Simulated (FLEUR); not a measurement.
# Magnetic state of MnAs from several starts

Does MnAs prefer parallel or opposed moments?

Main program and level: FLEUR MaX-R8.1; PBE; all-electron FLAPW, Dirac cores, scalar-relativistic bands.

The experiments to compare with:

“Tunable Second-Order Structural Transition in As-Deficient MnAs” (2024, arxiv:2408.07781) quotes from earlier work for MnAs, hexagonal NiAs-type (stoichiometric single crystal from earlier work, 0 K): moment (saturation moment per Mn at 0 K, earlier single crystal) 3.4 ± 0.03 μB [literature value quoted from ref. [15]; 0 K value is necessarily extrapolated].

This is a report of a sequence of runs, with most program output left out.

The database entry behind the starting cell differs from later determinations by our own check (0.1 to 0.3 % short, probably kX units), so it need not match the best structure at ambient conditions.

## (1) Starting point

The structure is hexagonal, space group P6_3/mmc (No. 194). Conventional cell: a = 3.710 Å, b = 3.710 Å, c = 5.691 Å, α = 90.00°, β = 90.00°, γ = 120.00°. Nearest to Mn lie 6 As at 2.57 Å and 2 Mn at 2.85 Å. Nearest to As lie 6 Mn at 2.57 Å. Farther neighbours are not listed.

## (2) Order 1, typed as ferro ++

The parallel start comes first: it shows whether parallel moments hold.

inpgen writes inp.xml from crystal.txt; cutoffs, mixing, functional, smearing and local orbitals are then set in the file. The k list default-1 (kpts.xml, not shown) is a Γ-centred 10×10×6 mesh; where the ranks do not divide the number of points, some are split in two of half the weight.

inp.xml reads:

```
<?xml version="1.0" encoding="UTF-8" standalone="no"?>
<fleurInput fleurInputVersion="0.39">
   <comment>
      MnAs
   </comment>
   <calculationSetup>
      <cutoffs Kmax="3.6" Gmax="10.8" GmaxXC="10.8" numbands="0"/>
      <scfLoop itmax="90" minDistance="0.00002" maxIterBroyd="15" imix="Anderson" alpha="0.05" precondParam="0.0" spinf="2.0" sdNocoIR="T"/>
      <coreElectrons ctail="T" frcor="F" kcrel="0" coretail_lmax="0"/>
      <xcFunctional name="pbe" relativisticCorrections="F"/>
      <magnetism jspins="2"/>
      <soc l_soc="F" theta="0.0" phi="0.0" spav="F"/>
      <expertModes spex="0" secvar="F"/>
      <geometryOptimization l_f="F" forcealpha="1.0" forcemix="BFGS" epsdisp="0.00001" epsforce="0.00001"/>
      <ldaU l_linMix="F" mixParam="0.05" spinf="1.0"/>
   </calculationSetup>
   <cell>
      <bzIntegration valenceElectrons="60.0" mode="hist" fermiSmearingEnergy="0.00183747">
         <kPointListSelection listName="default-1"/>
         <xi:include xmlns:xi="http://www.w3.org/2001/XInclude" href="kpts.xml"> </xi:include>
      </bzIntegration>
      <xi:include xmlns:xi="http://www.w3.org/2001/XInclude" href="sym.xml"> </xi:include>
      <bulkLattice scale="1.0">
         <bravaisMatrix>
            <row-1>    7.0108839222282047     0.0000000000188973     0.0000000000000000</row-1>
            <row-2>   -3.5054419611141023     6.0716035796279417     0.0000000000000000</row-2>
            <row-3>    0.0000000000000000     0.0000000000000000    10.7544313750985996</row-3>
         </bravaisMatrix>
      </bulkLattice>
   </cell>
   <atomSpecies>
      <species name="Manganese 3.501" element="Mn" atomicNumber="25">
         <mtSphere radius="2.37" gridPoints="783" logIncrement="0.016"/>
         <atomicCutoffs lmax="8" lnonsphr="6"/>
         <electronConfig flipSpins="F">
            <coreConfig>(1s1/2) (2s1/2) (2p1/2) (2p3/2)</coreConfig>
            <valenceConfig>(3s1/2) (3p1/2) (3p3/2) (4s1/2) (3d3/2) (3d5/2)</valenceConfig>
            <stateOccupation state="(3d3/2)" spinUp="1.2505" spinDown="0.7495"/>
            <stateOccupation state="(3d5/2)" spinUp="3.0" spinDown="0.0"/>
         </electronConfig>
         <energyParameters s="4" p="4" d="3" f="4"/>
         <lo type="SCLO" l="0" n="3" eDeriv="0"/>
         <lo type="SCLO" l="1" n="3" eDeriv="0"/>
      </species>
      <species name="Arsenic (As)" element="As" atomicNumber="33">
         <mtSphere radius="2.37" gridPoints="783" logIncrement="0.016"/>
         <atomicCutoffs lmax="8" lnonsphr="6"/>
         <electronConfig flipSpins="F">
            <coreConfig>(1s1/2) (2s1/2) (2p1/2) (2p3/2) (3s1/2) (3p1/2) (3p3/2)</coreConfig>
            <valenceConfig>(4s1/2) (3d3/2) (3d5/2) (4p1/2) (4p3/2)</valenceConfig>
            <stateOccupation state="(4p1/2)" spinUp="0.500000" spinDown="0.500000"/>
            <stateOccupation state="(4p3/2)" spinUp="1.000000" spinDown="1.000000"/>
         </electronConfig>
         <energyParameters s="4" p="4" d="3" f="4"/>
      </species>
   </atomSpecies>
   <atomGroups>
      <atomGroup species="Manganese 3.501">
         <relPos label="                   1">.0000000000 .0000000000 .0000000000</relPos>
         <relPos label="                   2">.0000000000 .0000000000 1.000/2.000</relPos>
         <force calculate="T" relaxXYZ="TTT"/>
      </atomGroup>
      <atomGroup species="Arsenic (As)">
         <relPos label="                   3">1.000/3.000 -1.000/3.000 1.000/4.000</relPos>
         <relPos label="                   4">-1.000/3.000 1.000/3.000 -1.000/4.000</relPos>
         <force calculate="T" relaxXYZ="TTT"/>
      </atomGroup>
   </atomGroups>
   <output dos="F" band="F" slice="F">
      <bandDOS minEnergy="-.5*Htr" maxEnergy="0.5*Htr" sigma="0.015" storeEVData="T"/>
      <plotting iplot="0" polar="F">
         <plot TwoD="T" vec1="  1.0  0.0  0.0" vec2="  0.0  1.0  0.0" vec3="  0.0  0.0  1.0" zero="  0.0  0.0  0.0" file="plot"/>
      </plotting>
      <moessbauerParams electricFieldGradient="F" isomerShift="F" coreHyperfine="F" valenceHyperfine="F"/>
   </output>
</fleurInput>
```

crystal.txt reads:

```
MnAs
&input film=F cartesian=F /
3.70999999998  0.00000000001  0.00000000000
-1.85499999999  3.21295424802  0.00000000000
0.00000000000  0.00000000000  5.69100000000
1.8897261246
1.0 1.0 1.0

4
25 0.00000000000  0.00000000000  0.00000000000 : 3.501
25 0.00000000000  0.00000000000  0.50000000000 : 3.501
33 0.33333333333  0.66666666667  0.25000000000
33 0.66666666667  0.33333333333  0.75000000000

&kpt div1=10 div2=10 div3=6 gamma=T /
```

Started as:

```
$ OMP_NUM_THREADS=1 inpgen -f crystal.txt > inpgen.log  # inp.xml is then edited as shown
$ OMP_NUM_THREADS=1 mpirun -n 4 fleur_MPI > fleur.log
```

The job ended after 28 s (4 MPI ranks of Intel Xeon 6975P-C (Granite Rapids), shared host; peak memory 0.27 GiB; 1.8 min of CPU time).

Spin moment in the muffin-tin sphere by atom:

| atom | spin moment in the muffin-tin sphere (μB) |
| --- | --- |
| Mn1 | 3.35 |
| Mn2 | 3.35 |
| As3 | -0.15 |
| As4 | -0.15 |

Read from the output:

```yaml
free_energy: -186112.2603 eV
program_s_band_gap_on_this_mesh_in_a_metal_only_a_level_spacing: 0.002881 eV
magnetization: 6.556 μB
final_state: ferromagnetic, with opposed induced moments
```

After 22 cycles the largest moment stands at 3.35 μB.

## (3) Run 2 (antiferro +-)

An opposed order shows whether neighbours prefer unlike signs.

Changes to inp.xml since step 2:

```diff
@@ -44,2 +44,15 @@
       </species>
+      <species name="Manganese -3.501" element="Mn" atomicNumber="25">
+         <mtSphere radius="2.37" gridPoints="783" logIncrement="0.016"/>
+         <atomicCutoffs lmax="8" lnonsphr="6"/>
+         <electronConfig flipSpins="F">
+            <coreConfig>(1s1/2) (2s1/2) (2p1/2) (2p3/2)</coreConfig>
+            <valenceConfig>(3s1/2) (3p1/2) (3p3/2) (4s1/2) (3d3/2) (3d5/2)</valenceConfig>
+            <stateOccupation state="(3d3/2)" spinUp="0.7495" spinDown="1.2505"/>
+            <stateOccupation state="(3d5/2)" spinUp="0.0" spinDown="3.0"/>
+         </electronConfig>
+         <energyParameters s="4" p="4" d="3" f="4"/>
+         <lo type="SCLO" l="0" n="3" eDeriv="0"/>
+         <lo type="SCLO" l="1" n="3" eDeriv="0"/>
+      </species>
       <species name="Arsenic (As)" element="As" atomicNumber="33">
@@ -59,2 +72,5 @@
          <relPos label="                   1">.0000000000 .0000000000 .0000000000</relPos>
+         <force calculate="T" relaxXYZ="TTT"/>
+      </atomGroup>
+      <atomGroup species="Manganese -3.501">
          <relPos label="                   2">.0000000000 .0000000000 1.000/2.000</relPos>
```

Changes to crystal.txt since step 2:

```diff
@@ -10,3 +10,3 @@
 25 0.00000000000  0.00000000000  0.00000000000 : 3.501
-25 0.00000000000  0.00000000000  0.50000000000 : 3.501
+25 0.00000000000  0.00000000000  0.50000000000 : -3.501
 33 0.33333333333  0.66666666667  0.25000000000
```

It took 39 s on 4 MPI ranks; peak memory 0.31 GiB.

Spin moment in the muffin-tin sphere by atom:

| atom | spin moment in the muffin-tin sphere (μB) |
| --- | --- |
| Mn1 | 3.17 |
| Mn2 | -3.17 |
| As3 | 0.00 |
| As4 | 0.00 |

Read from the output:

| Property | Result |
| --- | --- |
| free energy | -186112.0281 eV |
| magnetization | 0 μB |
| final state | antiferromagnetic |

It lies 116 meV a seeded atom over the first start, and its largest moment is 3.17 μB against 3.35 μB.

## (4) Order 3, typed as antiferro q=(0,0,1/2) +-+-

Reversing part of the moments tests the sign of the couplings between them.

The cell is doubled to 8 atoms to hold this order. The mesh is halved along the doubled vector, so that both cells sample the same points. The k list default-1 (kpts.xml, not shown) is a Γ-centred 10×10×3 mesh.

Changes to inp.xml since step 3:

```diff
@@ -17,3 +17,3 @@
    <cell>
-      <bzIntegration valenceElectrons="60.0" mode="hist" fermiSmearingEnergy="0.00183747">
+      <bzIntegration valenceElectrons="120.0" mode="hist" fermiSmearingEnergy="0.00183747">
          <kPointListSelection listName="default-1"/>
@@ -26,3 +26,3 @@
             <row-2>   -3.5054419611141023     6.0716035796279417     0.0000000000000000</row-2>
-            <row-3>    0.0000000000000000     0.0000000000000000    10.7544313750985996</row-3>
+            <row-3>    0.0000000000000000     0.0000000000000000    21.5088627501971992</row-3>
          </bravaisMatrix>
@@ -72,2 +72,3 @@
          <relPos label="                   1">.0000000000 .0000000000 .0000000000</relPos>
+         <relPos label="                   3">.0000000000 .0000000000 1.000/4.000</relPos>
          <force calculate="T" relaxXYZ="TTT"/>
@@ -76,2 +77,3 @@
          <relPos label="                   2">.0000000000 .0000000000 1.000/2.000</relPos>
+         <relPos label="                   4">.0000000000 .0000000000 -1.000/4.000</relPos>
          <force calculate="T" relaxXYZ="TTT"/>
@@ -79,4 +81,12 @@
       <atomGroup species="Arsenic (As)">
-         <relPos label="                   3">1.000/3.000 -1.000/3.000 1.000/4.000</relPos>
-         <relPos label="                   4">-1.000/3.000 1.000/3.000 -1.000/4.000</relPos>
+         <relPos label="                   5">1.000/3.000 -1.000/3.000 1.000/8.000</relPos>
+         <force calculate="T" relaxXYZ="TTT"/>
+      </atomGroup>
+      <atomGroup species="Arsenic (As)">
+         <relPos label="                   6">1.000/3.000 -1.000/3.000 -3.000/8.000</relPos>
+         <force calculate="T" relaxXYZ="TTT"/>
+      </atomGroup>
+      <atomGroup species="Arsenic (As)">
+         <relPos label="                   7">-1.000/3.000 1.000/3.000 3.000/8.000</relPos>
+         <relPos label="                   8">-1.000/3.000 1.000/3.000 -1.000/8.000</relPos>
          <force calculate="T" relaxXYZ="TTT"/>
```

crystal.txt reads:

```
MnAs
&input film=F cartesian=F /
3.70999999998  0.00000000001  0.00000000000
-1.85499999999  3.21295424802  0.00000000000
0.00000000000  0.00000000000  11.38200000000
1.8897261246
1.0 1.0 1.0

8
25 0.00000000000  0.00000000000  0.00000000000 : 3.501
25 0.00000000000  0.00000000000  0.50000000000 : -3.501
25 0.00000000000  0.00000000000  0.25000000000 : 3.501
25 0.00000000000  0.00000000000  0.75000000000 : -3.501
33 0.33333333333  0.66666666667  0.12500000000
33 0.33333333333  0.66666666667  0.62500000000
33 0.66666666667  0.33333333333  0.37500000000
33 0.66666666667  0.33333333333  0.87500000000

&kpt div1=10 div2=10 div3=3 gamma=T /
```

The job ended after 2.1 min (4 MPI ranks; peak memory 0.48 GiB).

Spin moment in the muffin-tin sphere by atom:

| atom | spin moment in the muffin-tin sphere (μB) |
| --- | --- |
| Mn1 | 3.24 |
| Mn2 | -3.24 |
| Mn3 | 3.24 |
| Mn4 | -3.24 |
| As5 | -0.14 |
| As6 | 0.14 |
| As7 | 0.00 |
| As8 | 0.00 |

Read from the output:

```
free energy                                                       : -372224.3560 eV
program's band gap on this mesh (in a metal only a level spacing) : 3.03e-7 eV
magnetization                                                     : 0 μB
final state                                                       : antiferromagnetic
```

It lies 41.2 meV a seeded atom over the first start, and its largest moment is 3.24 μB against 3.35 μB.

## (5) Start 4: antiferro q=(0,1/2,0) +-+-

Another pattern of signs weighs the neighbour shells otherwise.

This order needs a doubled cell of 8 atoms. The mesh is halved along the doubled vector, so that both cells sample the same points. The k list default-1 (kpts.xml, not shown) is a Γ-centred 10×5×6 mesh.

Changes to inp.xml since step 4:

```diff
@@ -24,5 +24,5 @@
          <bravaisMatrix>
-            <row-1>    7.0108839222282047     0.0000000000188973     0.0000000000000000</row-1>
-            <row-2>   -3.5054419611141023     6.0716035796279417     0.0000000000000000</row-2>
-            <row-3>    0.0000000000000000     0.0000000000000000    21.5088627501971992</row-3>
+            <row-1>    7.0108839222659993     0.0000000000000000     0.0000000000000000</row-1>
+            <row-2>   -7.0108839222659993    12.1432071591802941     0.0000000000000000</row-2>
+            <row-3>    0.0000000000000000     0.0000000000000000    10.7544313750985996</row-3>
          </bravaisMatrix>
@@ -72,3 +72,3 @@
          <relPos label="                   1">.0000000000 .0000000000 .0000000000</relPos>
-         <relPos label="                   3">.0000000000 .0000000000 1.000/4.000</relPos>
+         <relPos label="                   3">.0000000000 .0000000000 1.000/2.000</relPos>
          <force calculate="T" relaxXYZ="TTT"/>
@@ -76,4 +76,4 @@
       <atomGroup species="Manganese -3.501">
-         <relPos label="                   2">.0000000000 .0000000000 1.000/2.000</relPos>
-         <relPos label="                   4">.0000000000 .0000000000 -1.000/4.000</relPos>
+         <relPos label="                   2">.0000000000 1.000/2.000 .0000000000</relPos>
+         <relPos label="                   4">.0000000000 1.000/2.000 1.000/2.000</relPos>
          <force calculate="T" relaxXYZ="TTT"/>
@@ -81,3 +81,4 @@
       <atomGroup species="Arsenic (As)">
-         <relPos label="                   5">1.000/3.000 -1.000/3.000 1.000/8.000</relPos>
+         <relPos label="                   5">1.000/3.000 1.000/3.000 1.000/4.000</relPos>
+         <relPos label="                   8">-1.000/3.000 -1.000/3.000 -1.000/4.000</relPos>
          <force calculate="T" relaxXYZ="TTT"/>
@@ -85,8 +86,4 @@
       <atomGroup species="Arsenic (As)">
-         <relPos label="                   6">1.000/3.000 -1.000/3.000 -3.000/8.000</relPos>
-         <force calculate="T" relaxXYZ="TTT"/>
-      </atomGroup>
-      <atomGroup species="Arsenic (As)">
-         <relPos label="                   7">-1.000/3.000 1.000/3.000 3.000/8.000</relPos>
-         <relPos label="                   8">-1.000/3.000 1.000/3.000 -1.000/8.000</relPos>
+         <relPos label="                   6">1.000/3.000 -1.000/6.000 1.000/4.000</relPos>
+         <relPos label="                   7">-1.000/3.000 1.000/6.000 -1.000/4.000</relPos>
          <force calculate="T" relaxXYZ="TTT"/>
```

crystal.txt reads:

```
MnAs
&input film=F cartesian=F /
3.71000000000  0.00000000000  0.00000000000
-3.71000000000  6.42590849600  0.00000000000
0.00000000000  0.00000000000  5.69100000000
1.8897261246
1.0 1.0 1.0

8
25 0.00000000000  0.00000000000  0.00000000000 : 3.501
25 0.00000000000  0.50000000000  0.00000000000 : -3.501
25 0.00000000000  0.00000000000  0.50000000000 : 3.501
25 0.00000000000  0.50000000000  0.50000000000 : -3.501
33 0.33333333340  0.33333333340  0.25000000000
33 0.33333333335  0.83333333335  0.25000000000
33 0.66666666665  0.16666666665  0.75000000000
33 0.66666666660  0.66666666660  0.75000000000

&kpt div1=10 div2=5 div3=6 gamma=T /
```

Run time: 4.8 min. Hardware: 4 MPI ranks; peak memory 0.62 GiB.

This step gave:

```
free energy                                                       : -372224.1561 eV
program's band gap on this mesh (in a metal only a level spacing) : 6.52e-8 eV
magnetization                                                     : 0 μB
final state                                                       : antiferromagnetic
largest moment                                                    : 3.131 μB
```

It lies 91.1 meV a seeded atom over the first start, and its largest moment is 3.13 μB against 3.35 μB.

## (6) Start 5: antiferro q=(0,1/2,0) +--+

The cell is doubled to 8 atoms to hold this order. The mesh is halved along the doubled vector, so that both cells sample the same points.

Changes to inp.xml since step 5:

```diff
@@ -72,3 +72,3 @@
          <relPos label="                   1">.0000000000 .0000000000 .0000000000</relPos>
-         <relPos label="                   3">.0000000000 .0000000000 1.000/2.000</relPos>
+         <relPos label="                   4">.0000000000 1.000/2.000 1.000/2.000</relPos>
          <force calculate="T" relaxXYZ="TTT"/>
@@ -77,3 +77,3 @@
          <relPos label="                   2">.0000000000 1.000/2.000 .0000000000</relPos>
-         <relPos label="                   4">.0000000000 1.000/2.000 1.000/2.000</relPos>
+         <relPos label="                   3">.0000000000 .0000000000 1.000/2.000</relPos>
          <force calculate="T" relaxXYZ="TTT"/>
@@ -82,8 +82,5 @@
          <relPos label="                   5">1.000/3.000 1.000/3.000 1.000/4.000</relPos>
-         <relPos label="                   8">-1.000/3.000 -1.000/3.000 -1.000/4.000</relPos>
-         <force calculate="T" relaxXYZ="TTT"/>
-      </atomGroup>
-      <atomGroup species="Arsenic (As)">
          <relPos label="                   6">1.000/3.000 -1.000/6.000 1.000/4.000</relPos>
          <relPos label="                   7">-1.000/3.000 1.000/6.000 -1.000/4.000</relPos>
+         <relPos label="                   8">-1.000/3.000 -1.000/3.000 -1.000/4.000</relPos>
          <force calculate="T" relaxXYZ="TTT"/>
```

crystal.txt reads:

```
MnAs
&input film=F cartesian=F /
3.71000000000  0.00000000000  0.00000000000
-3.71000000000  6.42590849600  0.00000000000
0.00000000000  0.00000000000  5.69100000000
1.8897261246
1.0 1.0 1.0

8
25 0.00000000000  0.00000000000  0.00000000000 : 3.501
25 0.00000000000  0.50000000000  0.00000000000 : -3.501
25 0.00000000000  0.00000000000  0.50000000000 : -3.501
25 0.00000000000  0.50000000000  0.50000000000 : 3.501
33 0.33333333338  0.33333333338  0.25000000000
33 0.33333333338  0.83333333338  0.25000000000
33 0.66666666662  0.16666666662  0.75000000000
33 0.66666666662  0.66666666662  0.75000000000

&kpt div1=10 div2=5 div3=6 gamma=T /
```

Elapsed: 4.4 min, on 4 MPI ranks; peak memory 0.64 GiB; 18 min of CPU time.

Read from the output:

- free energy: -372224.1437 eV
- program's band gap on this mesh (in a metal only a level spacing): 1.63e-6 eV
- magnetization: 0 μB
- final state: antiferromagnetic
- largest moment: 3.309 μB

It lies 94.2 meV a seeded atom over the first start, and its largest moment is 3.31 μB against 3.35 μB.

[end of part 1 of 2]

[Logs and program files are shortened in this print: banners, set-up blocks, solver, clock and traceback lines can be left out without a mark of their own.]

[Logs are printed without paths, hosts, clocks, repeated set-up lines and the standing remarks that a program may print on its own settings, such as how far it seeks lower states.]

[Hosts, paths, dates, database ids (printed as entryN), source tags and the programs' standing remarks are cut or masked in the printed files.]

[Where a cell is said to come from a database of computed structures, the database is the Materials Project.]
